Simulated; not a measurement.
# CaC2 (C2/m): the host for defect calculations

Aim: the runs on the perfect crystal CaC2 (C2/m) that a defect calculation needs first.

Main program and level: unnamed code; plane-wave PAW DFT, PBEsol; single point of the host's primitive cell on a dense mesh, in the first sound run; inputs show where later runs differ.

## Step 1: The structure

Symmetry: C2/m, No. 12, monoclinic system. The conventional cell has a = 7.071 Å, b = 3.778 Å, c = 7.345 Å, α = 90.00°, β = 106.87°, γ = 90.00°. Nearest to Ca lie 9 C at 2.54 to 2.89 Å. Nearest to C lie 1 C at 1.26 Å and 4 Ca at 2.58 to 2.73 Å. Nearest to C lie 1 C at 1.26 Å and 5 Ca at 2.54 to 2.89 Å. Farther neighbours are not listed.

## Step 2: Primitive cell on a dense mesh

A dense mesh gives the host's converged energy, against which the supercell's sampling is tested.

dense/input.yaml reads:

```yaml
crystal:
  lattice:
    - [3.5354042139, -1.8888278909, 0.001531134]
    - [3.5354042139, 1.8888278909, 0.001531134]
    - [-2.134912464, 0.0, 7.0281280604]
  atoms:
    - { symbol: Ca, position: [0.7992875484, 0.7992875484, 0.7533820612] }
    - { symbol: Ca, position: [0.2007124516, 0.2007124516, 0.2466179388] }
    - { symbol: C, position: [0.0802550181, 0.0802550181, 0.5653837731] }
    - { symbol: C, position: [0.9197449819, 0.9197449819, 0.4346162269] }
    - { symbol: C, position: [0.4508750208, 0.4508750208, 0.058982712] }
    - { symbol: C, position: [0.5491249792, 0.5491249792, 0.941017288] }
basis:
  ecutwfc: 520
  xc_grid: 2
hamiltonian:
  xc: pbesol
kpoints:
  mp_grid: { grid: [8, 8, 4] }
scf:
  occupations: { method: fermi_dirac, width: 0.01 }
  max_iter: 80
```

Command:

```sh
$ dft run input.yaml --threads 4 --pin off --max-ram 7536MiB --backend cpu --events-out ev --progress --plain --runs-dir out
```

Numbers of over 12 decimals in the logs are rounded to 6 here.

The log of the run:

```text
Engine: dft, x86_64-unknown-linux-gnu
Pseudopotentials: kind: paw
Pseudopotential: Ca, paw, valence charge 10, recommended cutoff 420 eV (normal), Ca.paw
Pseudopotential: C, paw, valence charge 4, recommended cutoff 420 eV (normal), C.paw
Functional definition: PBEsol
  exchange = pbesol_x
  correlation = pbesol_c
Crystal: 6 atoms, lattice volume = 93.877 Å³
Basis set: ecut = 520 eV, 2539 PW (Γ), exchange–correlation on 60×60×120 points (8 copies of the dense FFT grid, shifted against one another)
Bands: 24, of which v1, the nominal top of the filled ones, is band 18 counted from 1 (17 counted from 0)
Symmetry: 4 space group operations
Space group: C2/m (ITA 12), of the structure as read, at distance tolerance 4.5e-5 Å
k-points: 78 of 256
Non-local potential: Ca, projectors of the file, l = 0: 3, l = 1: 2, l = 2: 2
Non-local potential: C, projectors of the file, l = 0: 2, l = 1: 2, l = 2: 1
PAW form: soft (Blöchl's): semilocal exchange-correlation on the pseudo side does not see the compensation charge
PAW frozen core: Ca, regenerated for the run's functional, and the local potential with it (the file was generated under x = pbe(κ = 0.804, μ = 0.219515), c = pbe(β = 0.066725))
PAW frozen core: C, regenerated for the run's functional, and the local potential with it (the file was generated under x = pbe(κ = 0.804, μ = 0.219515), c = pbe(β = 0.066725))
PAW one-centre angular grid: Ca, 110 points (default); XC on 64 Gauss nodes
PAW one-centre angular grid: C, 110 points (default); XC on 64 Gauss nodes
Initial density: superposition of atomic densities (neutral atoms: chi_scale 0, normalization atom), corrected by the library's trained network
Initial wavefunctions: pseudopotential atomic-orbital guess
Functional: x = pbesol(κ = 0.804, μ = 0.123457), c = pbesol(β = 0.046)
SCF iter   1: F=—  HF=-4573.833193 eV  |F-HF|=—  |Δ(HF+E_count)|=         —  Δρ=6.28e-3  dr2=4.36e-2  ethr=1.77e-3  ⟨swp⟩=9.3  Hψ=11209  notcnv=0
preconditioner: auto → Resta (q_TF=auto, 2.325 Å⁻¹)  ε∞=3.2  [insulator: Δε(μ)=1.978 eV  Ē_g=14.762 eV  σ=0.010 eV  W_gap=1.00  n_scr=24 (ndim 8)  ℏωp=21.7 eV  f_vac=0.000  D(μ)=0.00/eV (n_scr^D=0)  ε∞_Penn≈3.2]
SCF iter   2: F=—  HF=-4573.823407 eV  |F-HF|=—  |Δ(HF+E_count)|=   9.79e-3  Δρ=2.39e-3  dr2=5.89e-3  ethr=1.21e-4  ⟨swp⟩=2.0  Hψ=3412  notcnv=0  defer=130
SCF iter   3: F=—  HF=-4573.823069 eV  |F-HF|=—  |Δ(HF+E_count)|=   3.38e-4  Δρ=5.74e-4  dr2=3.00e-4  ethr=1.64e-5  ⟨swp⟩=2.0  Hψ=2707  notcnv=0  defer=52
automatic band count: iteration 3 solves 23 bands in place of 24: the levels show a gap, and the empty bands left out lie too high to hold charge; the band table lists the bands solved (type scf.n_extra_bands for more)
SCF iter   4: F=—  HF=-4573.823184 eV  |F-HF|=—  |Δ(HF+E_count)|=   1.15e-4  Δρ=1.02e-4  dr2=1.32e-5  ethr=8.34e-7  ⟨swp⟩=3.0  Hψ=3163  notcnv=0  defer=52
SCF iter   5: F=—  HF=-4573.823191 eV  |F-HF|=—  |Δ(HF+E_count)|=   6.99e-6  Δρ=3.07e-5  dr2=9.99e-7  ethr=3.68e-8  ⟨swp⟩=2.0  Hψ=2438  notcnv=0  defer=52
SCF iter   6: F=—  HF=-4573.823191 eV  |F-HF|=—  |Δ(HF+E_count)|=   2.62e-7  Δρ=9.57e-6  dr2=1.07e-7  ethr=2.78e-10  ⟨swp⟩=3.1  Hψ=4142  notcnv=0
SCF iter   7: F=-4573.823191 eV  HF=-4573.823191 eV  |F-HF|=1.47e-9  |Δ(HF+E_count)|=   2.56e-8  Δρ=2.39e-6  dr2=6.40e-9  ethr=2.78e-10  ⟨swp⟩=2.0  Hψ=3508  notcnv=0
SCF 1 converged in 7 iterations: F = -4573.823191 eV  dr2 = 6.40e-9
  greatest PAW one-centre occupation: 0.996 electrons in one spin orbital (limit 2), on the Ca atom at site 1 (counted from 0), in its partial waves of l = 0
SCF converged after 7 iterations
Free energy (F): -4573.823191 eV
Harris-Foulkes:  -4573.823191 eV  (|F-HF|=1.47e-9)
Internal energy: -4573.823191 eV  (E = F + TS)
E sigma→0 (E₀):  -4573.823191 eV
Fermi energy:    5.529703 eV
--- Per-component energies (eV) ---
  E_band       = -296.527163
  E_kinetic    = 901.322206
  E_local      = -1904.756304  (includes V_loc(G=0)·N_el)
  E_nonlocal   = 241.891664
  E_hartree    = 596.503974
  E_xc         = -459.035897
  E_vxc        = -573.191554  (∫ρ·V_xc dr)
  E_paw        = -2053.501712  (= ΣΔE_a)
  E_vpaw       = -154.800959  (= ΣTr[D̂ρ^β])
  E_aug_tail   = 0.000008  (compensation charges beyond the density's cutoff)
  E_ewald      = -1896.569120
  E_core_change = 0.321991  (= ΣΔE_core)
  E_smearing   = -0.000000  (= −TS)
  E_closure    = 0.000000  (closes the sum)
  Σ components = -4573.823191   (vs F -4573.823191, Δ=0.00e0)
```

Elapsed: 1.9 s, on 4 threads of Intel Xeon 6975P-C (Granite Rapids), shared host; peak memory 0.53 GiB; 6.6 s of CPU time.

Reading the cycles: dr2 is the Hartree energy of the density residual (eV), the measure of convergence; HF is the Harris–Foulkes estimate of the energy, which meets the free energy F at convergence.

## Step 3: Self-consistent run

This step: plane-wave PAW DFT, PBEsol; single point of the defect-free supercell, a test of its k-points.

System of this step: CaC2 (C2/m). The cell holds 48 atoms: 16 Ca and 32 C. Cell: a = 12.181 Å, b = 9.385 Å, c = 12.181 Å, α = 99.2°, β = 143.9°, γ = 95.2°.

pristine.sampling/input.yaml reads:

```yaml
crystal:
  lattice:
    - [-9.2057208918, 3.7776557817, 7.0250657923]
    - [4.9358959638, -3.7776557817, 7.0311903284]
    - [9.2057208918, 3.7776557817, -7.0250657923]
  atoms:
    - { symbol: Ca, position: [0.1266910306, 0.0263348048, 0.3996437742] }
    - { symbol: Ca, position: [0.1266910306, 0.5263348048, 0.8996437742] }
    - { symbol: Ca, position: [0.3766910306, 0.2763348048, 0.8996437742] }
    - { symbol: Ca, position: [0.3766910306, 0.7763348048, 0.3996437742] }
    - { symbol: Ca, position: [0.6266910306, 0.0263348048, 0.8996437742] }
    - { symbol: Ca, position: [0.6266910306, 0.5263348048, 0.3996437742] }
    - { symbol: Ca, position: [0.8766910306, 0.2763348048, 0.3996437742] }
    - { symbol: Ca, position: [0.8766910306, 0.7763348048, 0.8996437742] }
    - { symbol: Ca, position: [0.1233089694, 0.2236651952, 0.1003562258] }
    - { symbol: Ca, position: [0.1233089694, 0.7236651952, 0.6003562258] }
    - { symbol: Ca, position: [0.3733089694, 0.4736651952, 0.6003562258] }
    - { symbol: Ca, position: [0.3733089694, 0.9736651952, 0.1003562258] }
    - { symbol: Ca, position: [0.6233089694, 0.2236651952, 0.6003562258] }
    - { symbol: Ca, position: [0.6233089694, 0.7236651952, 0.1003562258] }
    - { symbol: Ca, position: [0.8733089694, 0.4736651952, 0.1003562258] }
    - { symbol: Ca, position: [0.8733089694, 0.9736651952, 0.6003562258] }
    - { symbol: C, position: [0.0326918865, 0.0728193956, 0.540127509] }
    - { symbol: C, position: [0.0326918865, 0.5728193956, 0.040127509] }
    - { symbol: C, position: [0.2826918865, 0.3228193956, 0.040127509] }
    - { symbol: C, position: [0.2826918865, 0.8228193956, 0.540127509] }
    - { symbol: C, position: [0.5326918865, 0.0728193956, 0.040127509] }
    - { symbol: C, position: [0.5326918865, 0.5728193956, 0.540127509] }
    - { symbol: C, position: [0.7826918865, 0.3228193956, 0.540127509] }
    - { symbol: C, position: [0.7826918865, 0.8228193956, 0.040127509] }
    - { symbol: C, position: [0.2173081135, 0.1771806044, 0.959872491] }
    - { symbol: C, position: [0.2173081135, 0.6771806044, 0.459872491] }
    - { symbol: C, position: [0.4673081135, 0.4271806044, 0.459872491] }
    - { symbol: C, position: [0.4673081135, 0.9271806044, 0.959872491] }
    - { symbol: C, position: [0.7173081135, 0.1771806044, 0.459872491] }
    - { symbol: C, position: [0.7173081135, 0.6771806044, 0.959872491] }
    - { symbol: C, position: [0.9673081135, 0.4271806044, 0.959872491] }
    - { symbol: C, position: [0.9673081135, 0.9271806044, 0.459872491] }
    - { symbol: C, position: [0.029491356, 0.2549288664, 0.2254375104] }
    - { symbol: C, position: [0.029491356, 0.7549288664, 0.7254375104] }
    - { symbol: C, position: [0.279491356, 0.0049288664, 0.2254375104] }
    - { symbol: C, position: [0.279491356, 0.5049288664, 0.7254375104] }
    - { symbol: C, position: [0.529491356, 0.2549288664, 0.7254375104] }
    - { symbol: C, position: [0.529491356, 0.7549288664, 0.2254375104] }
    - { symbol: C, position: [0.779491356, 0.0049288664, 0.7254375104] }
    - { symbol: C, position: [0.779491356, 0.5049288664, 0.2254375104] }
    - { symbol: C, position: [0.220508644, 0.4950711336, 0.7745624896] }
    - { symbol: C, position: [0.220508644, 0.9950711336, 0.2745624896] }
    - { symbol: C, position: [0.470508644, 0.2450711336, 0.7745624896] }
    - { symbol: C, position: [0.470508644, 0.7450711336, 0.2745624896] }
    - { symbol: C, position: [0.720508644, 0.4950711336, 0.2745624896] }
    - { symbol: C, position: [0.720508644, 0.9950711336, 0.7745624896] }
    - { symbol: C, position: [0.970508644, 0.2450711336, 0.2745624896] }
    - { symbol: C, position: [0.970508644, 0.7450711336, 0.7745624896] }
basis:
  ecutwfc: 520
  xc_grid: 2
hamiltonian:
  xc: pbesol
kpoints:
  mp_grid: { grid: [1, 1, 1] }
scf:
  occupations: { method: fermi_dirac, width: 0.01 }
  max_iter: 80
```

The log of the run:

```text
[...]
Crystal: 48 atoms, lattice volume = 751.014 Å³
Basis set: ecut = 520 eV, 20237 PW (Γ), exchange–correlation on 192×144×192 points (8 copies of the dense FFT grid, shifted against one another)
Bands: 192, of which v1, the nominal top of the filled ones, is band 144 counted from 1 (143 counted from 0)
Symmetry: 32 space group operations
[...]
k-points: 1
[...]
SCF iter   1: F=—  HF=-36590.219597 eV  |F-HF|=—  |Δ(HF+E_count)|=         —  Δρ=6.36e-3  dr2=3.11e-1  ethr=1.77e-3  ⟨swp⟩=6.0  Hψ=763  notcnv=0  defer=17
[...]
SCF iter   7: F=-36590.151868 eV  HF=-36590.151868 eV  |F-HF|=2.52e-8  |Δ(HF+E_count)|=   3.44e-8  Δρ=2.11e-6  dr2=3.33e-8  ethr=2.61e-10  ⟨swp⟩=3.0  Hψ=299  notcnv=0
SCF 1 converged in 7 iterations: F = -36590.151868 eV  dr2 = 3.33e-8
[...]
SCF converged after 7 iterations
Free energy (F): -36590.151868 eV
[...]
Internal energy: -36590.151868 eV  (E = F + TS)
E sigma→0 (E₀):  -36590.151868 eV
Fermi energy:    5.933003 eV
[...]
```

Run time: 2 s. Hardware: 4 threads; peak memory 1.1 GiB.

This step gave:

```yaml
energy_over_dense_mesh: 0.009035 eV/atom
```

## Step 4: Defect free supercell relaxed from its symmetric sites

This cell, the one that will hold the defects, is built from the relaxed host. Its coarser k-points can move the atoms a little, so it is relaxed from the symmetric sites, as the reference for the test of stability.

This step: plane-wave PAW DFT, PBEsol; relaxation of the defect-free supercell from its symmetric sites.

pristine.symmetric/input.yaml, as its differences from pristine.sampling/input.yaml of step 3:

```diff
@@ -64 +64,12 @@
   max_iter: 80
+output:
+  forces: true
+relax:
+  f_tol: 0.01
+  max_steps: 60
+  escape_saddle: false
+checkpoint:
+  write: "../pristine.symmetric.run"
+  compress: false
+  write_wavefunctions: false
+  write_every: 100000
```

The log of the run:

```text
[... repeated set-up lines and file paths are left out, and long positions are rounded to six places ...]
[...]
Crystal: 48 atoms, lattice volume = 751.014 Å³
Basis set: ecut = 520 eV, 20237 PW (Γ), exchange–correlation on 192×144×192 points (8 copies of the dense FFT grid, shifted against one another)
Bands: 192, of which v1, the nominal top of the filled ones, is band 144 counted from 1 (143 counted from 0)
Symmetry: 32 space group operations
[...]
k-points: 1
[...]
SCF iter   1: F=—  HF=-36590.219622 eV  |F-HF|=—  |Δ(HF+E_count)|=         —  Δρ=6.36e-3  dr2=3.11e-1  ethr=1.77e-3  ⟨swp⟩=6.0  Hψ=763  notcnv=0  defer=17
[...]
SCF iter   6: F=-36590.151867 eV  HF=-36590.151868 eV  |F-HF|=4.80e-7  |Δ(HF+E_count)|=   4.27e-6  Δρ=1.05e-5  dr2=1.14e-6  ethr=8.68e-10  ⟨swp⟩=4.0  Hψ=548  notcnv=0
SCF 1 converged in 6 iterations: F = -36590.151867 eV  dr2 = 1.14e-6
[...]
relax step   1: F+E_penalty+E_count = -36590.15186732 eV  Δ(F+E_penalty+E_count) = +0.000e0 eV  max|allowed force component| = 4.351e-2 eV/Å  Δτ_max = 0.0000 Å  (6 SCF iters, dr2 threshold 2.50e-6 eV, accepted)
[... the SCF cycles and remarks between the steps are left out from here to the last step ...]
relax step   2: F+E_penalty+E_count = -36590.14922809 eV  Δ(F+E_penalty+E_count) = +2.639e-3 eV  max|allowed force component| = 7.503e-2 eV/Å  Δτ_max = 0.0149 Å  (6 SCF iters, dr2 threshold 1.18e-7 eV, rejected (line search))
SCF iter   1: F=—  HF=-36590.154949 eV  |F-HF|=—  |Δ(HF+E_count)|=         —  Δρ=7.15e-4  dr2=2.97e-3  ethr=1.17e-5  ⟨swp⟩=6.0  Hψ=397  notcnv=0  defer=43
[...]
SCF iter   6: F=-36590.154468 eV  HF=-36590.154468 eV  |F-HF|=2.54e-9  |Δ(HF+E_count)|=   3.40e-8  Δρ=7.93e-7  dr2=4.76e-9  ethr=3.47e-11  ⟨swp⟩=4.0  Hψ=518  notcnv=0
SCF 3 converged in 6 iterations: F = -36590.154468 eV  dr2 = 4.76e-9
relax step   3: F+E_penalty+E_count = -36590.15446780 eV  Δ(F+E_penalty+E_count) = -2.600e-3 eV  max|allowed force component| = 7.179e-3 eV/Å  Δτ_max = 0.0071 Å  (6 SCF iters, accepted)
SCF converged after 6 iterations
Free energy (F): -36590.154468 eV
[...]
Internal energy: -36590.154468 eV  (E = F + TS)
E sigma→0 (E₀):  -36590.154468 eV
Fermi energy:    5.932496 eV
[...]
--- Forces (eV/Å), atoms counted from 1 ---
  atom   1  Ca     0.00398132    -0.00000000    -0.00264621
  atom   2  Ca     0.00398132    -0.00000000    -0.00264621
  atom   3  Ca     0.00398132    -0.00000000    -0.00264621
  atom   4  Ca     0.00398132    -0.00000000    -0.00264621
  atom   5  Ca     0.00398132    -0.00000000    -0.00264621
  atom   6  Ca     0.00398132    -0.00000000    -0.00264621
  atom   7  Ca     0.00398132    -0.00000000    -0.00264621
  atom   8  Ca     0.00398132    -0.00000000    -0.00264621
  atom   9  Ca    -0.00398132     0.00000000     0.00264621
  atom  10  Ca    -0.00398132     0.00000000     0.00264621
  atom  11  Ca    -0.00398132     0.00000000     0.00264621
  atom  12  Ca    -0.00398132     0.00000000     0.00264621
  atom  13  Ca    -0.00398132     0.00000000     0.00264621
  atom  14  Ca    -0.00398132     0.00000000     0.00264621
  atom  15  Ca    -0.00398132     0.00000000     0.00264621
  atom  16  Ca    -0.00398132     0.00000000     0.00264621
  atom  17  C     -0.00376447    -0.00000000     0.00021134
  atom  18  C     -0.00376447    -0.00000000     0.00021134
  atom  19  C     -0.00376447    -0.00000000     0.00021134
  atom  20  C     -0.00376447    -0.00000000     0.00021134
  atom  21  C     -0.00376447    -0.00000000     0.00021134
  atom  22  C     -0.00376447    -0.00000000     0.00021134
  atom  23  C     -0.00376447    -0.00000000     0.00021134
  atom  24  C     -0.00376447    -0.00000000     0.00021134
  atom  25  C      0.00376447     0.00000000    -0.00021134
  atom  26  C      0.00376447     0.00000000    -0.00021134
  atom  27  C      0.00376447     0.00000000    -0.00021134
  atom  28  C      0.00376447     0.00000000    -0.00021134
  atom  29  C      0.00376447     0.00000000    -0.00021134
  atom  30  C      0.00376447     0.00000000    -0.00021134
  atom  31  C      0.00376447     0.00000000    -0.00021134
  atom  32  C      0.00376447     0.00000000    -0.00021134
  atom  33  C      0.00717866    -0.00000000    -0.00716722
  atom  34  C      0.00717866    -0.00000000    -0.00716722
  atom  35  C      0.00717866    -0.00000000    -0.00716722
  atom  36  C      0.00717866    -0.00000000    -0.00716722
  atom  37  C      0.00717866    -0.00000000    -0.00716722
  atom  38  C      0.00717866    -0.00000000    -0.00716722
  atom  39  C      0.00717866    -0.00000000    -0.00716722
  atom  40  C      0.00717866    -0.00000000    -0.00716722
  atom  41  C     -0.00717866     0.00000000     0.00716722
  atom  42  C     -0.00717866     0.00000000     0.00716722
  atom  43  C     -0.00717866     0.00000000     0.00716722
  atom  44  C     -0.00717866     0.00000000     0.00716722
  atom  45  C     -0.00717866     0.00000000     0.00716722
  atom  46  C     -0.00717866     0.00000000     0.00716722
  atom  47  C     -0.00717866     0.00000000     0.00716722
  atom  48  C     -0.00717866     0.00000000     0.00716722
  max |Σ_I F_I| component: 1.73e-18 eV/Å
--- Relaxed structure (3 steps of the walk, 2 accepted, 0 SCFs on fresh bases) ---
  F+E_penalty+E_count = -36590.15446780 eV   max|allowed force component| = 7.179e-3 eV/Å
  atoms:
    - { symbol: Ca, position: [0.127000, 0.027135, 0.400135] }
    - { symbol: Ca, position: [0.127000, 0.527135, 0.900135] }
    - { symbol: Ca, position: [0.377000, 0.277135, 0.900135] }
    - { symbol: Ca, position: [0.377000, 0.777135, 0.400135] }
    - { symbol: Ca, position: [0.627000, 0.027135, 0.900135] }
    - { symbol: Ca, position: [0.627000, 0.527135, 0.400135] }
    - { symbol: Ca, position: [0.877000, 0.277135, 0.400135] }
    - { symbol: Ca, position: [0.877000, 0.777135, 0.900135] }
    - { symbol: Ca, position: [0.123000, 0.222865, 0.099865] }
    - { symbol: Ca, position: [0.123000, 0.722865, 0.599865] }
    - { symbol: Ca, position: [0.373000, 0.472865, 0.599865] }
    - { symbol: Ca, position: [0.373000, 0.972865, 0.099865] }
    - { symbol: Ca, position: [0.623000, 0.222865, 0.599865] }
    - { symbol: Ca, position: [0.623000, 0.722865, 0.099865] }
    - { symbol: Ca, position: [0.873000, 0.472865, 0.099865] }
    - { symbol: Ca, position: [0.873000, 0.972865, 0.599865] }
    - { symbol: C, position: [0.032692, 0.072819, 0.540127] }
    - { symbol: C, position: [0.032692, 0.572819, 0.040127] }
    - { symbol: C, position: [0.282692, 0.322819, 0.040127] }
    - { symbol: C, position: [0.282692, 0.822819, 0.540127] }
    - { symbol: C, position: [0.532692, 0.072819, 0.040127] }
    - { symbol: C, position: [0.532692, 0.572819, 0.540127] }
    - { symbol: C, position: [0.782692, 0.322819, 0.540127] }
    - { symbol: C, position: [0.782692, 0.822819, 0.040127] }
    - { symbol: C, position: [0.217308, 0.177181, 0.959873] }
    - { symbol: C, position: [0.217308, 0.677181, 0.459873] }
    - { symbol: C, position: [0.467308, 0.427181, 0.459873] }
    - { symbol: C, position: [0.467308, 0.927181, 0.959873] }
    - { symbol: C, position: [0.717308, 0.177181, 0.459873] }
    - { symbol: C, position: [0.717308, 0.677181, 0.959873] }
    - { symbol: C, position: [0.967308, 0.427181, 0.959873] }
    - { symbol: C, position: [0.967308, 0.927181, 0.459873] }
    - { symbol: C, position: [0.029294, 0.254525, 0.225232] }
    - { symbol: C, position: [0.029294, 0.754525, 0.725232] }
    - { symbol: C, position: [0.279294, 0.004525, 0.225232] }
    - { symbol: C, position: [0.279294, 0.504525, 0.725232] }
    - { symbol: C, position: [0.529294, 0.254525, 0.725232] }
    - { symbol: C, position: [0.529294, 0.754525, 0.225232] }
    - { symbol: C, position: [0.779294, 0.004525, 0.725232] }
    - { symbol: C, position: [0.779294, 0.504525, 0.225232] }
    - { symbol: C, position: [0.220706, 0.495475, 0.774768] }
    - { symbol: C, position: [0.220706, 0.995475, 0.274768] }
    - { symbol: C, position: [0.470706, 0.245475, 0.774768] }
    - { symbol: C, position: [0.470706, 0.745475, 0.274768] }
    - { symbol: C, position: [0.720706, 0.495475, 0.274768] }
    - { symbol: C, position: [0.720706, 0.995475, 0.774768] }
    - { symbol: C, position: [0.970706, 0.245475, 0.274768] }
    - { symbol: C, position: [0.970706, 0.745475, 0.774768] }
```

Run time: 6.3 s. Hardware: 4 threads; peak memory 1.1 GiB.

Step by step:

```csv
step,energy less that of the first step (eV),largest force component (eV/Å)
1,0.0000,0.0435
2,0.0026,0.0750
3,-0.0026,0.0072
```

Relaxation step 2 was tried and not accepted.

The run keeps the 32 symmetry operations that it works with, so distortions that break them were not tested.

From the first step to the last the energy fell by 0.003 eV, and the largest move was 0.007 Å (Ca12 and 15 other atoms alike).

(Part 1 of 2 ends here.)

[Logs are printed without paths, hosts, clocks, repeated set-up lines and the standing remarks that a program may print on its own settings, such as how far it seeks lower states.]

[Hosts, paths, dates, database ids (printed as entryN), source tags and the programs' standing remarks are cut or masked in the printed files.]

[Runs of the host that timed out are not shown.]

[For some hosts the program warned that the k-mesh of the response run may be too coarse for force constants and the static dielectric constant; such warnings are not always shown.]
